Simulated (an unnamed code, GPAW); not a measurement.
Ga2SeS sheet (P3m1):

```
Se Ga S
1.0
     3.72218    0.00000    0.00000
     1.86109    3.22350    0.00000
     0.00000    0.00000   20.74487
Se Ga S
1 2 1
Cartesian
  3.7222 2.1490 8.0105
  5.5833 3.2235 9.2231
  5.5833 3.2235 11.6936
  3.7222 2.1490 12.7344
```

Task: How large are the leading components of χ(2) far below the gap, by density functional theory with PBE, without spin-orbit coupling?

Result: By program:

```
component  GPAW, PBE, without local fields, mesh 18×18×1 (nm·pm/V)  unnamed, PBE, with local fields (nm·pm/V)
      xxy                                                     60.9                                      55.0
      xxz                                                      3.1                                         -
      yyy                                                        -                                      55.0
      zxx                                                     13.1                                         -
      zzz                                                     11.2                                         -
```

Sizes are given without sign; a dash marks a component that a run didn't give. The space group P3m1 has no centre of inversion. Far below the gap xxz and zxx should agree (Kleinman symmetry); where they don't, the sum isn't converged. The columns differ in physics, since local fields as a rule lower χ(2), and sums over mesh points converge slowly, so differences of tens of per cent are common.

Note: cells built here by substitution need not match a known phase.

Wall times in the study that this comes from, which may hold more runs than are used here (PBE, Ga2SeS, 4 atoms), on shared hosts:

| program | run | k-mesh | cutoff | hardware | wall time |
| --- | --- | --- | --- | --- | --- |
| unnamed code | cell relaxation | 7×7×1 | 420 eV | 1 thread of Arm Neoverse V2 | 33 s |
| unnamed code | cell relaxation | 8×8×1 | 420 eV | 4 threads of AMD EPYC 9R45 (Zen 5) | 4.6 s |
| unnamed code | SCF and bands | 8×8×1 | 420 eV | 4 threads of AMD EPYC 9R45 (Zen 5) | 3.5 s |
| unnamed code | dielectric response | 8×8×1 | 420 eV | 4 threads of AMD EPYC 9R45 (Zen 5) | 7.3 min |

Each time is that of one step. Some steps read the files of earlier runs, which need not all be listed here.

[Logs are printed without paths, hosts, clocks, repeated set-up lines and the standing remarks that a program may print on its own settings, such as how far it seeks lower states.]
